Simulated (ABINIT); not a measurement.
# TePb (Fm-3m): a self-consistent loop beyond G0W0, cycle by cycle, part 2 of 2

Aim: iterate the self-energy on TePb (Fm-3m) and follow the gap from cycle to cycle.

ABINIT 10.8.3; PBE and many-body steps on it, plane waves. Known limits of the many-body steps: not at the basis limit; model gap, bands may invert with spin-orbit coupling; mesh may overstate the screening; no spin-orbit coupling; coarse k mesh.

So far. Step 14 (QSGW, cycle 4): Against the cycle before, the gap moves by +0.002 eV.

## (15) Screening, 4×4×4 mesh, 176 bands, screening to 163.3 eV

This step: RPA screening on PBE, plane waves, norm-conserving pseudopotentials.

File run.abi:

```
acell 3*1.0 Angstrom
rprim 
  -0.000000000000 3.231000000000 3.231000000000
  3.231000000000 0.000000000000 3.231000000000
  3.231000000000 3.231000000000 0.000000000000
ntypat 2
znucl 52 82
natom 2
typat 1 2
xred 
  0.500000000000 0.500000000000 0.500000000000
  0.000000000000 0.000000000000 0.000000000000
pp_dirpath "pseudos"
pseudos "Te.upf, Pb.upf"
ecut 39
ngkpt 4 4 4
nshiftk 1
shiftk 0 0 0
kptopt 1
chksymbreak 0
istwfk *1
occopt 1
irdwfk 1
optdriver 3
nband 176
ecuteps 6
inclvkb 2
awtr 1
symchi 1
gwcalctyp 28
mbpt_sciss 0.471 eV
nqptdm 1
qptdm 
  0 0 0
indata_prefix "in"
outdata_prefix "out"
tmpdata_prefix "tmp"
```

The run is started by

```sh
$ OMP_NUM_THREADS=1 mpirun -n 8 abinit run.abi > log
```

Elapsed: 7.7 s, on 8 MPI ranks of AMD EPYC 9R45, shared host; peak memory 2.7 GiB; 60 s of CPU time.

Numbers from this step:

```yaml
eps_infinity_with_local_fields_on_this_mesh_along_the_program_s_q_direction: 30.13
the_same_without_local_fields: 32.11
plasma_frequency: 30.66 eV
plane_waves_in_the_screening_matrix: 331
```

This screening uses the functional's bands under a rigid shift, the mean opening of the cycle before.

## (16) Screening, 4×4×4 mesh, 176 bands, screening to 163.3 eV

This step: RPA screening on PBE from quasiparticle energies and orbitals, plane waves, norm-conserving pseudopotentials.

run.abi, as its differences from that of step 15:

```diff
@@ -29,7 +29,13 @@
 symchi 1
+irdqps 1
 gwcalctyp 28
-mbpt_sciss 0.471 eV
-nqptdm 1
+nqptdm 7
 qptdm 
-  0 0 0
+  0.2500000000 0.0000000000 0.0000000000
+  0.5000000000 0.0000000000 0.0000000000
+  0.2500000000 0.2500000000 0.0000000000
+  0.5000000000 0.2500000000 0.0000000000
+  -0.2500000000 0.2500000000 0.0000000000
+  0.5000000000 0.5000000000 0.0000000000
+  -0.2500000000 0.5000000000 0.2500000000
 indata_prefix "in"
```

File mrgscr.stdin:

```
2
merged
q0_SCR
out_SCR
1
```

The run is started by

```sh
$ OMP_NUM_THREADS=1 mpirun -n 8 abinit run.abi > log; mrgscr < mrgscr.stdin
```

Wall time 26 s (8 MPI ranks); peak memory 3 GiB.

Numbers from this step:

```yaml
plasma_frequency: 30.66 eV
plane_waves_in_the_screening_matrix: 331
```

This screening reads the quasiparticle levels of the cycle before.

## (17) QSGW, cycle 5

This step: QSGW on PBE, plane waves, norm-conserving pseudopotentials.

run.abi, as its differences from that of step 16:

```diff
@@ -23,12 +23,10 @@
 irdwfk 1
-optdriver 3
+optdriver 4
 nband 176
-ecuteps 6
-inclvkb 2
-awtr 1
-symchi 1
-irdqps 1
 gwcalctyp 28
-nqptdm 7
-qptdm 
+ecutsigx 39
+symsigma 0
+nkptgw 8
+kptgw 
+  0.0000000000 0.0000000000 0.0000000000
   0.2500000000 0.0000000000 0.0000000000
@@ -40,2 +38,16 @@
   -0.2500000000 0.5000000000 0.2500000000
+bdgw 
+  19 30
+  19 30
+  19 30
+  19 30
+  19 30
+  19 30
+  19 30
+  19 30
+ecuteps 6
+irdscr 1
+ppmodel 1
+irdqps 1
+rhoqpmix 0.3
 indata_prefix "in"
```

The run is started by

```sh
$ OMP_NUM_THREADS=1 mpirun -n 8 abinit run.abi > log
```

Elapsed: 2.6 min, on 8 MPI ranks; peak memory 3.8 GiB; 20 min of CPU time.

Numbers from this step:

* quasiparticle gap on the mesh: 0.9870 eV
* gap of the density functional on the mesh: 0.7389 eV
* k of the valence top: 0.5, 0, 0
* k of the conduction bottom: 0.5, 0, 0
* least direct quasiparticle gap on the computed points: 0.9870 eV

Against the cycle before, the gap moves by −0.002 eV.

## (18) Side by side

Times are wall times on 8 MPI ranks of AMD EPYC 9R45, shared host, good to a factor of about two. A run's time includes the screening step that it read.

| run | mesh | bands | screening cutoff (eV) | DFT gap (eV) | gap on the mesh (eV) | direct (eV) | ε∞ used | time |
| --- | --- | --- | --- | --- | --- | --- | --- | --- |
| G0W0 | 4×4×4 | 176 | 163.3 | 0.739 | 0.895 | 0.895 | 38.56 | 43 s |
| QSGW, cycle 1 | 4×4×4 | 176 | 163.3 | 0.739 | 0.933 | 0.933 | 38.56 | 3.1 min |
| QSGW, cycle 2 | 4×4×4 | 176 | 163.3 | 0.739 | 0.971 | 0.971 | 30.68 | 3.1 min |
| QSGW, cycle 3 | 4×4×4 | 176 | 163.3 | 0.739 | 0.987 | 0.987 | 30.30 | 3.1 min |
| QSGW, cycle 4 | 4×4×4 | 176 | 163.3 | 0.739 | 0.989 | 0.989 | 30.13 | 3.1 min |
| QSGW, cycle 5 | 4×4×4 | 176 | 163.3 | 0.739 | 0.987 | 0.987 | 30.13 | 3.1 min |

## (19) Summary of results

| Item | Value |
| --- | --- |
| G0W0 | 0.895 eV |
| QSGW, cycle 1 | 0.933 eV |
| QSGW, cycle 2 | 0.971 eV |
| QSGW, cycle 3 | 0.987 eV |
| QSGW, cycle 4 | 0.989 eV |
| QSGW, cycle 5 | 0.987 eV |
| known limits | not at the basis limit; model gap, bands may invert with spin-orbit coupling; mesh may overstate the screening; no spin-orbit coupling; coarse k mesh |

What this shows: Only the bands that the input lists are updated; the others, empty or deep, keep the functional's energies or take a rigid shift. QSGW ends at 0.99 eV, +0.09 eV from G0W0, after 5 cycles that took 15 min beside the first screening; the last moved the gap by 0.002 eV. Against experiment, by QSGW, cycle 5: the gap of 0.99 eV lies +0.80 eV from the measured 0.19 eV (electronic, 4 K, quoted 2008); the gap of 0.99 eV lies +0.62 eV from the measured 0.37 eV (transport, 2015); the direct gap of 0.99 eV lies +0.67 eV from the measured 0.32 eV (direct, 300 K, quoted 2017). An exciton line or allowed optical edge lies below the quasiparticle gap by the binding energy; a forbidden edge can push the onset above it. These are gaps on the mesh, at modest bands and cutoff. The calculation has static nuclei and no excitons; a measured gap holds zero-point and thermal motion, which in such lone-pair compounds can raise it as well as lower it. With atoms this heavy the missing spin-orbit coupling can matter too. Bands and cutoff are finite, so the gap is not at the basis limit. The miss can reach some tenths of an eV and take either sign; the mesh is an error of its own. The 4×4×4 mesh is coarse for this cell, which bears on the long-range parts of exchange and screening. Where an edge is built on 6p states of lead, bismuth or thallium, scalar-relativistic gaps usually stand too wide, by a few tenths to over one eV. With atoms this heavy and so narrow a gap, spin-orbit coupling can invert the bands. These scalar-relativistic gaps are then model values, not to be set against experiment, and a spin-orbit change taken from DFT can't simply be added. The RPA ε∞ on this mesh reaches over 25; with a narrow direct gap a coarse mesh can overstate it, and the correction is then too small. In the updated screening the q = 0 part is built from Kohn-Sham bands under a rigid shift, the other q from the quasiparticle levels.

[Paths, hosts, dates, memory and timing lines, banners, echoed tables and standing remarks are left out of the program output.]

[Logs are printed without paths, hosts, clocks, repeated set-up lines and the standing remarks that a program may print on its own settings, such as how far it seeks lower states.]

[Runs of the session that timed out or met a known fault of the program may be left out.]

[Hosts, paths, dates, database ids (printed as entryN), source tags and the programs' standing remarks are cut or masked in the printed files.]

[G0W0 gaps are taken among the corrected bands and points alone; a level outside them can change the order at an edge.]

[Where the unnamed code stands beside ABINIT at settings called matched, ABINIT's density can come from a denser mesh and the files from another edition; pairs whose starting gaps differed by over 0.03 eV were left out, so agreement reads better than it is.]
